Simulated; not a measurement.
# Cost against accuracy in the optics of CdH2O2 (model structure)

How far do the settings move the optical read-outs of CdH2O2 (model structure)? The structure is a model built here, which may or may not match a known phase.

Main program and level: unnamed code; DFT, PBE, plane-wave PAW, default files, scalar-relativistic, independent-particle optical response without local fields.

**1. Set-up**

The cell holds 5 atoms: 1 Cd, 2 O and 2 H. Cell: a = 3.442 Å, b = 3.442 Å, c = 32.406 Å, α = 90.0°, β = 90.0°, γ = 120.0°. All Zn replaced by Cd in a single layer of ZnH2O2. Vacuum lies along c. The height across the vacuum is the one that the program set for its solve, not the one typed.

**2. Relaxation**

The structure was built or cut out here, so it is relaxed before any spectrum is computed.

This step: DFT, PBE, plane-wave PAW, default files, scalar-relativistic, relaxation.

Input file input.yaml:

```yaml
crystal:
  lattice:
    - [3.44229205, 0.0, 0.0]
    - [-1.72114602, 2.98111236, 0.0]
    - [0.0, 0.0, 20.0492705]
  atoms:
    - { symbol: Cd, position: [0.33333333, 0.66666667, 0.5] }
    - { symbol: O, position: [0.0, 0.0, 0.55557761] }
    - { symbol: O, position: [0.66666667, 0.33333333, 0.44442239] }
    - { symbol: H, position: [0.0, 0.0, 0.60731041] }
    - { symbol: H, position: [0.66666667, 0.33333333, 0.39268959] }
  periodic: [true, true, false]
kpoints:
  mp_grid: { grid: [9, 9, 1] }
scf:
  occupations: { method: fermi_dirac, width: 0.05 }
hamiltonian:
  xc: pbe
  pseudopotentials: { kind: paw }
output:
  forces: true
  stress: true
relax:
  f_tol: 0.02
  max_steps: 50
  cell: {}
```

Started as:

```sh
dft run input.yaml --threads 4 --pin off --max-ram 8192MiB --backend cpu --events-out ev --progress --plain --runs-dir out
```

Numbers of over 12 decimals in the logs are rounded to 6 here.

Output:

```text
[...]
cell:  # Å, volume = 359.0102 Å³
    - [3.576642, -2.9994191139801296e-9, 0]
    - [-1.788321, 3.097463, 0]
    - [0, 0, 32.405982]
  atoms:
    - { symbol: Cd, position: [0.333333, 0.666667, 0.309345] }
    - { symbol: O, position: [-3.941082423092408e-17, -5.207414852977589e-17, 0.343075] }
    - { symbol: O, position: [0.666667, 0.333333, 0.275615] }
    - { symbol: H, position: [-4.240813275961374e-17, -5.293052239493809e-17, 0.372953] }
    - { symbol: H, position: [0.666667, 0.333333, 0.245738] }
[key lines of the parts left out:]
SCF converged after 6 iterations
Free energy (F): -9421.171272 eV
Fermi energy:    -3.296041 eV
P = ½ c Tr σ = 0.0120 N/m
```

Wall time 9.3 s (4 threads of Intel Xeon Platinum 8488C (Sapphire Rapids), shared host); peak memory 0.7 GiB; 32 s of CPU time.

With the open boundary the program solves in a cell lengthened to 32.4 Å along the normal; volumes below are of that cell.

Relaxation path:

```
step  energy less that of the first step (eV)  largest force component (eV/Å)  volume (Å³)
   1                                   0.0000                          3.0428       332.55
   2                                  -0.2445                          0.9209       347.78
   3                                  -0.2613                          0.3385       356.06
   4                                  -0.2653                          0.0343       355.04
   5                                  -0.2649                          0.0309       355.82
   6                                  -0.2651                          0.0006       355.53
  7*                                  -0.2864                          0.0040       355.53
   8                                  -0.2857                          0.0009       358.26
   9                                  -0.2853                          0.0004       359.01
 10*                                  -0.2875                          0.0005       359.01
```

Relaxation steps marked * repeat the geometry before them on a plane-wave basis chosen anew for their cell, so energy and pressure can jump there.

The run keeps the 12 symmetry operations that it works with, so distortions that break them were not tested.

```
cell as run  before  after  change
      a (Å)   3.442  3.577  +3.9 %
      b (Å)   3.442  3.577  +3.9 %
```

The atoms that moved most (Å, along periodic axes as changes of fractional coordinates times the final cell, across vacuum about the mean position):

```
atom     dx     dy      dz  length
  H4  0.000  0.000  -0.090   0.090
  H5  0.000  0.000   0.090   0.090
  O2  0.000  0.000  -0.021   0.021
  O3  0.000  0.000   0.021   0.021
```

The relaxed structure:

```xyz
5
Lattice="3.5766 0.0000 0.0000 -1.7883 3.0975 0.0000 0.0000 0.0000 32.4060" Properties=species:S:1:pos:R:3
Cd    0.0000    2.0650   10.0246
O     0.0000    0.0000   11.1177
O     1.7883    1.0325    8.9316
H     0.0000    0.0000   12.0859
H     1.7883    1.0325    7.9634
```

The relaxation ends with a largest force component of 4.6e-4 eV/Å.

**3. Spectrum**

With the density converged, the vertical transitions are summed over the zone.

This step: DFT, PBE, plane-wave PAW, default files, scalar-relativistic, independent-particle optical response without local fields.

Input file input.yaml:

```yaml
crystal:
  lattice:
    - [3.5766422411, -3.0e-09, 0.0]
    - [-1.7883211179, 3.0974630425, 0.0]
    - [0.0, 0.0, 19.12]
  atoms:
    - { symbol: Cd, position: [0.3333333333, 0.6666666667, 0.5] }
    - { symbol: O, position: [0.0, 0.0, 0.5571676281] }
    - { symbol: O, position: [0.6666666667, 0.3333333333, 0.4428323719] }
    - { symbol: H, position: [0.0, 0.0, 0.60780676] }
    - { symbol: H, position: [0.6666666667, 0.3333333333, 0.39219324] }
kpoints:
  mp_grid: { grid: [9, 9, 1] }
scf:
  occupations: { method: fixed }
hamiltonian:
  xc: pbe
  pseudopotentials: { kind: paw }
output:
  optics:
    e_range: [0, 12]
    de: 0.05
    sigma: 0.15
    nscf_kmesh: { grid: [12, 12, 1] }
    bands: { spectra_wanted_up_to: 12 }
```

Output:

```text
[...]
Crystal: 5 atoms, lattice volume = 211.821 Å³
Basis set: ecut = 420 eV, 4077 PW (Γ)
Bands: 22, of which v1, the nominal top of the filled ones, is band 17 counted from 1 (16 counted from 0)
[...]
k-points: 12 of 81
[...]
SCF 1 converged in 10 iterations: F = -9421.171420 eV  dr2 = 3.66e-13
[...]
SCF converged after 10 iterations
Free energy (F): -9421.171420 eV
[...]
Fermi energy:    -2.127583 eV
[...]
(head of the table of spectra)
# eps_inf(xx yy zz) = 1.665011 1.665011 1.529137
# eps_inf_bands = all
# eps_inf_summed_bands(xx yy zz) = 1.576394 1.576394 1.454205
# eps_inf_completed(xx yy zz) = 1.665011 1.665011 1.529137
# k_sum = mesh_cells
# eps2_relative_error = 0.0013
# eps_inf_relative_error = 0.0053
# f_sum_n_eff(xx yy zz) = 8.415869 8.415869 10.762475 of n_electrons = 34.000000
# f_sum_n_eff_momentum_only(xx yy zz) = 7.300618 7.300618 9.462706
# n_bands = 47
# n_bands_set_by = photon_energy
# valid_up_to_ev = 16.805812
# evaluated_top_ev = 120.400000
# all_electron_strengths = true
# band_completion = completed
# lanczos_steps = 9
# wanted_up_to_ev = 12.000000
# change_inside_cells = 0.0009 (estimated)
```

The job ended after 9.3 s (4 threads; peak memory 1.1 GiB).

Numbers from this step:

| Item | Value |
| --- | --- |
| static polarisability along x | 1.012 Å |
| onset (0.5 % absorbance, or the direct gap if higher) | 3.053 eV |
| strongest absorbance peak | 11.68 eV |
| peak absorbance | 6.327 % |
| least direct gap on the mesh | 2.294 eV |
| bands summed | 47 |
| spectra valid up to | 16.81 eV |
| program's estimate of the k-sum error in Im epsilon | 0.13 % |
| electrons in the f-sum | 8.416 |

The absorbance of the free sheet, E ∥ x or y has structure finer than the step of the table below, so its rows give means over 0.25 eV, whole bins alone (the curve runs from 0 to 12 eV). Peaks (eV: height): 3.700: 2.66, 7.800: 5.55, 10.450: 5.77, 11.700: 6.31.

The absorbance of the free sheet, E ∥ x or y by photon energy; means over each step:

```
photon energy (eV)  absorbance of the free sheet, E ∥ x or y (%)
              2.00                                        2.9e-4
              2.25                                        0.0184
              2.50                                         0.103
              2.75                                         0.200
              3.00                                         0.436
              3.25                                          1.66
              3.50                                          2.43
              3.75                                          2.60
              4.00                                          2.34
              4.25                                          2.09
              4.50                                          1.89
              4.75                                          1.74
              5.00                                          1.64
              5.25                                          1.83
              5.50                                          2.39
              5.75                                          2.43
              6.00                                          2.59
              6.25                                          2.99
              6.50                                          2.64
              6.75                                          2.71
              7.00                                          3.36
              7.25                                          3.60
              7.50                                          4.14
              7.75                                          5.27
              8.00                                          4.65
              8.25                                          4.02
              8.50                                          4.28
              8.75                                          4.25
              9.00                                          3.99
              9.25                                          3.60
              9.50                                          3.55
              9.75                                          3.75
             10.00                                          3.72
             10.25                                          4.58
             10.50                                          5.47
             10.75                                          3.77
             11.00                                          3.32
             11.25                                          4.51
             11.50                                          5.59
             11.75                                          6.01
```

**4. Biaxial strain, x +6.0 %, y +6.0 %**

Deforming the cell changes overlaps and with them gaps and oscillator strengths.

input.yaml, as its differences from that of step 3:

```diff
@@ -2,4 +2,4 @@
   lattice:
-    - [3.5766422411, -3.0e-09, 0.0]
-    - [-1.7883211179, 3.0974630425, 0.0]
+    - [3.7912407755, -3.2e-09, 0.0]
+    - [-1.895620385, 3.2833108251, 0.0]
     - [0.0, 0.0, 19.12]
@@ -12,3 +12,3 @@
 kpoints:
-  mp_grid: { grid: [9, 9, 1] }
+  mp_grid: { grid: [8, 8, 1] }
 scf:
```

Output:

```text
[...]
Crystal: 5 atoms, lattice volume = 238.002 Å³
Basis set: ecut = 420 eV, 4659 PW (Γ)
Bands: 22, of which v1, the nominal top of the filled ones, is band 17 counted from 1 (16 counted from 0)
[...]
k-points: 10 of 64
[...]
SCF 1 converged in 10 iterations: F = -9420.973996 eV  dr2 = 3.82e-13
[...]
SCF converged after 10 iterations
Free energy (F): -9420.973996 eV
[...]
Fermi energy:    -2.759262 eV
[...]
(head of the table of spectra)
# eps_inf(xx yy zz) = 1.701036 1.701036 1.495318
# eps_inf_bands = all
# eps_inf_summed_bands(xx yy zz) = 1.617843 1.617843 1.425265
# eps_inf_completed(xx yy zz) = 1.701036 1.701036 1.495318
# k_sum = mesh_cells
# eps2_relative_error = 0.0012
# eps_inf_relative_error = 0.0048
# f_sum_n_eff(xx yy zz) = 8.023756 8.023756 10.416769 of n_electrons = 34.000000
# f_sum_n_eff_momentum_only(xx yy zz) = 7.057503 7.057503 9.259851
# n_bands = 48
# n_bands_set_by = photon_energy
# valid_up_to_ev = 16.593412
# evaluated_top_ev = 119.500000
# all_electron_strengths = true
# band_completion = completed
# lanczos_steps = 10
# wanted_up_to_ev = 12.000000
# change_inside_cells = 0.0009 (estimated)
```

Elapsed: 11 s, on 4 threads; peak memory 1.1 GiB.

Numbers from this step:

```
static polarisability along x                         : 1.067 Å
onset (0.5 % absorbance, or the direct gap if higher) : 2.642 eV
strongest absorbance peak                             : 10.21 eV
peak absorbance                                       : 6.102 %
least direct gap on the mesh                          : 2.227 eV
bands summed                                          : 48
spectra valid up to                                   : 16.59 eV
program's estimate of the k-sum error in Im epsilon   : 0.12 %
electrons in the f-sum                                : 8.024
```

The atoms keep their fractional positions in the strained cell; they aren't relaxed.

The absorbance of the free sheet has structure finer than the step of the table below, so its rows give means over 0.5 eV, whole bins alone (the curve runs from 0 to 12 eV). Peaks (eV: height): base run 3.70: 2.66, 7.80: 5.55, 10.45: 5.77, 11.70: 6.31; biaxial strain, x +6.0 %, y +6.0 % 6.75: 5.94, 10.20: 6.10, 11.55: 5.17.

The runs together. The absorbance of the free sheet by photon energy; means over each step:

```
photon energy (eV)  base run (%)  biaxial strain, x +6.0 %, y +6.0 % (%)
               1.5             0                                       0
               2.0       0.00161                                 0.00721
               2.5         0.103                                   0.327
               3.0         0.597                                    2.11
               3.5          2.38                                    2.04
               4.0          2.34                                    2.35
               4.5          1.90                                    2.26
               5.0          1.67                                    2.06
               5.5          2.30                                    2.30
               6.0          2.65                                    3.63
               6.5          2.70                                    4.79
               7.0          3.28                                    3.94
               7.5          4.25                                    2.89
               8.0          4.69                                    2.88
               8.5          4.22                                    3.15
               9.0          3.97                                    2.89
               9.5          3.60                                    3.58
              10.0          3.83                                    4.90
              10.5          5.05                                    4.19
              11.0          3.53                                    3.42
              11.5          5.58                                    4.74
```

The static polarisability goes from 1.01 to 1.07 Å, the least direct gap goes from 2.29 to 2.23 eV and the onset goes from 3.05 to 2.64 eV, at about the same cost.

**5. Uniaxial strain, x +6.0 %**

How does the response follow a deformation of the cell?

input.yaml, as its differences from that of step 4:

```diff
@@ -2,4 +2,4 @@
   lattice:
-    - [3.7912407755, -3.2e-09, 0.0]
-    - [-1.895620385, 3.2833108251, 0.0]
+    - [3.7912407755, -3.0e-09, 0.0]
+    - [-1.895620385, 3.0974630425, 0.0]
     - [0.0, 0.0, 19.12]
@@ -12,3 +12,3 @@
 kpoints:
-  mp_grid: { grid: [8, 8, 1] }
+  mp_grid: { grid: [9, 9, 1] }
 scf:
```

Output:

```text
[...]
Crystal: 5 atoms, lattice volume = 224.531 Å³
Basis set: ecut = 420 eV, 4375 PW (Γ)
Bands: 22, of which v1, the nominal top of the filled ones, is band 17 counted from 1 (16 counted from 0)
[...]
k-points: 25 of 81
[...]
SCF 1 converged in 10 iterations: F = -9421.105832 eV  dr2 = 4.90e-13
[...]
SCF converged after 10 iterations
Free energy (F): -9421.105832 eV
[...]
Fermi energy:    -2.419436 eV
[...]
(head of the table of spectra)
# eps_inf(xx yy zz) = 1.681188 1.675434 1.510583
# eps_inf_bands = all
# eps_inf_summed_bands(xx yy zz) = 1.596153 1.590797 1.439055
# eps_inf_completed(xx yy zz) = 1.681188 1.675434 1.510583
# k_sum = mesh_cells
# eps2_relative_error = 0.0009
# eps_inf_relative_error = 0.0051
# f_sum_n_eff(xx yy zz) = 8.269513 8.317636 10.666805 of n_electrons = 34.000000
# f_sum_n_eff_momentum_only(xx yy zz) = 7.196398 7.267973 9.423303
# n_bands = 48
# n_bands_set_by = photon_energy
# valid_up_to_ev = 16.752858
# evaluated_top_ev = 120.050000
# all_electron_strengths = true
# band_completion = completed
# lanczos_steps = 10
# wanted_up_to_ev = 12.000000
# change_inside_cells = 0.0012 (estimated)
```

It took 20 s on 4 threads; peak memory 1.1 GiB.

Read-outs, printed or worked out from the files:

| Property | Result |
| --- | --- |
| static polarisability along x | 1.036 Å |
| onset (0.5 % absorbance, or the direct gap if higher) | 2.871 eV |
| strongest absorbance peak | 7.433 eV |
| peak absorbance | 5.952 % |
| least direct gap on the mesh | 2.246 eV |
| spectra valid up to | 16.75 eV |
| program's estimate of the k-sum error in Im epsilon | 0.09 % |
| electrons in the f-sum | 8.270 |

The atoms keep their fractional positions in the strained cell; they aren't relaxed.

The static polarisability goes from 1.01 to 1.04 Å, the least direct gap goes from 2.29 to 2.25 eV and the onset goes from 3.05 to 2.87 eV, at 2.1 times the base run's time.

**6. The ladder**

Times are for 4 threads of Intel Xeon Platinum 8488C (Sapphire Rapids), shared host. The runs compared:

```
no.                                 run  static polarisability along x (Å)  onset (0.5 % absorbance, or the direct gap if higher) (eV)  least direct gap on the mesh (eV)   time  memory (GiB)
  1                            spectrum                              1.012                                                       3.053                              2.294  9.3 s           1.1
  2  biaxial strain, x +6.0 %, y +6.0 %                              1.067                                                       2.642                              2.227   11 s           1.1
  3           uniaxial strain, x +6.0 %                              1.036                                                       2.871                              2.246   20 s           1.1
```

**7. Outcome**

```
static polarisability along x                         : 1.01 Å
onset (0.5 % absorbance, or the direct gap if higher) : 3.05 eV
strongest absorbance peak                             : 11.7 eV
peak absorbance                                       : 6.33 %
```

What this shows: The static polarisability moves most in “biaxial strain, x +6.0 %, y +6.0 %” (+5 %) and “uniaxial strain, x +6.0 %” (+2 %). The absorbance passes 0.5 % only at 3.05 eV, 0.76 eV above the least direct gap: the lowest transitions are weak or forbidden for this polarisation, or few states take part. Across the runs of step 6 the static polarisability along x runs from 1.01 Å (spectrum) to 1.07 Å (biaxial strain, x +6.0 %, y +6.0 %), while the wall time spans a factor of 2.1. Excitons and phonon-assisted transitions are missing, and so are local fields; PBE gaps are as a rule too small, which pulls the onset down and the polarisability up. In the base run ε includes the program's bounded estimate of what the bands above those summed add. In the base run the cell is 19.1 Å high, and the in-plane polarisability is (ε − 1) times that height over 4π; a run in another cell uses its own height.

[Logs are printed without paths, hosts, clocks, repeated set-up lines and the standing remarks that a program may print on its own settings, such as how far it seeks lower states.]

[Hosts, paths, dates, database ids (printed as entryN), source tags and the programs' standing remarks are cut or masked in the printed files.]
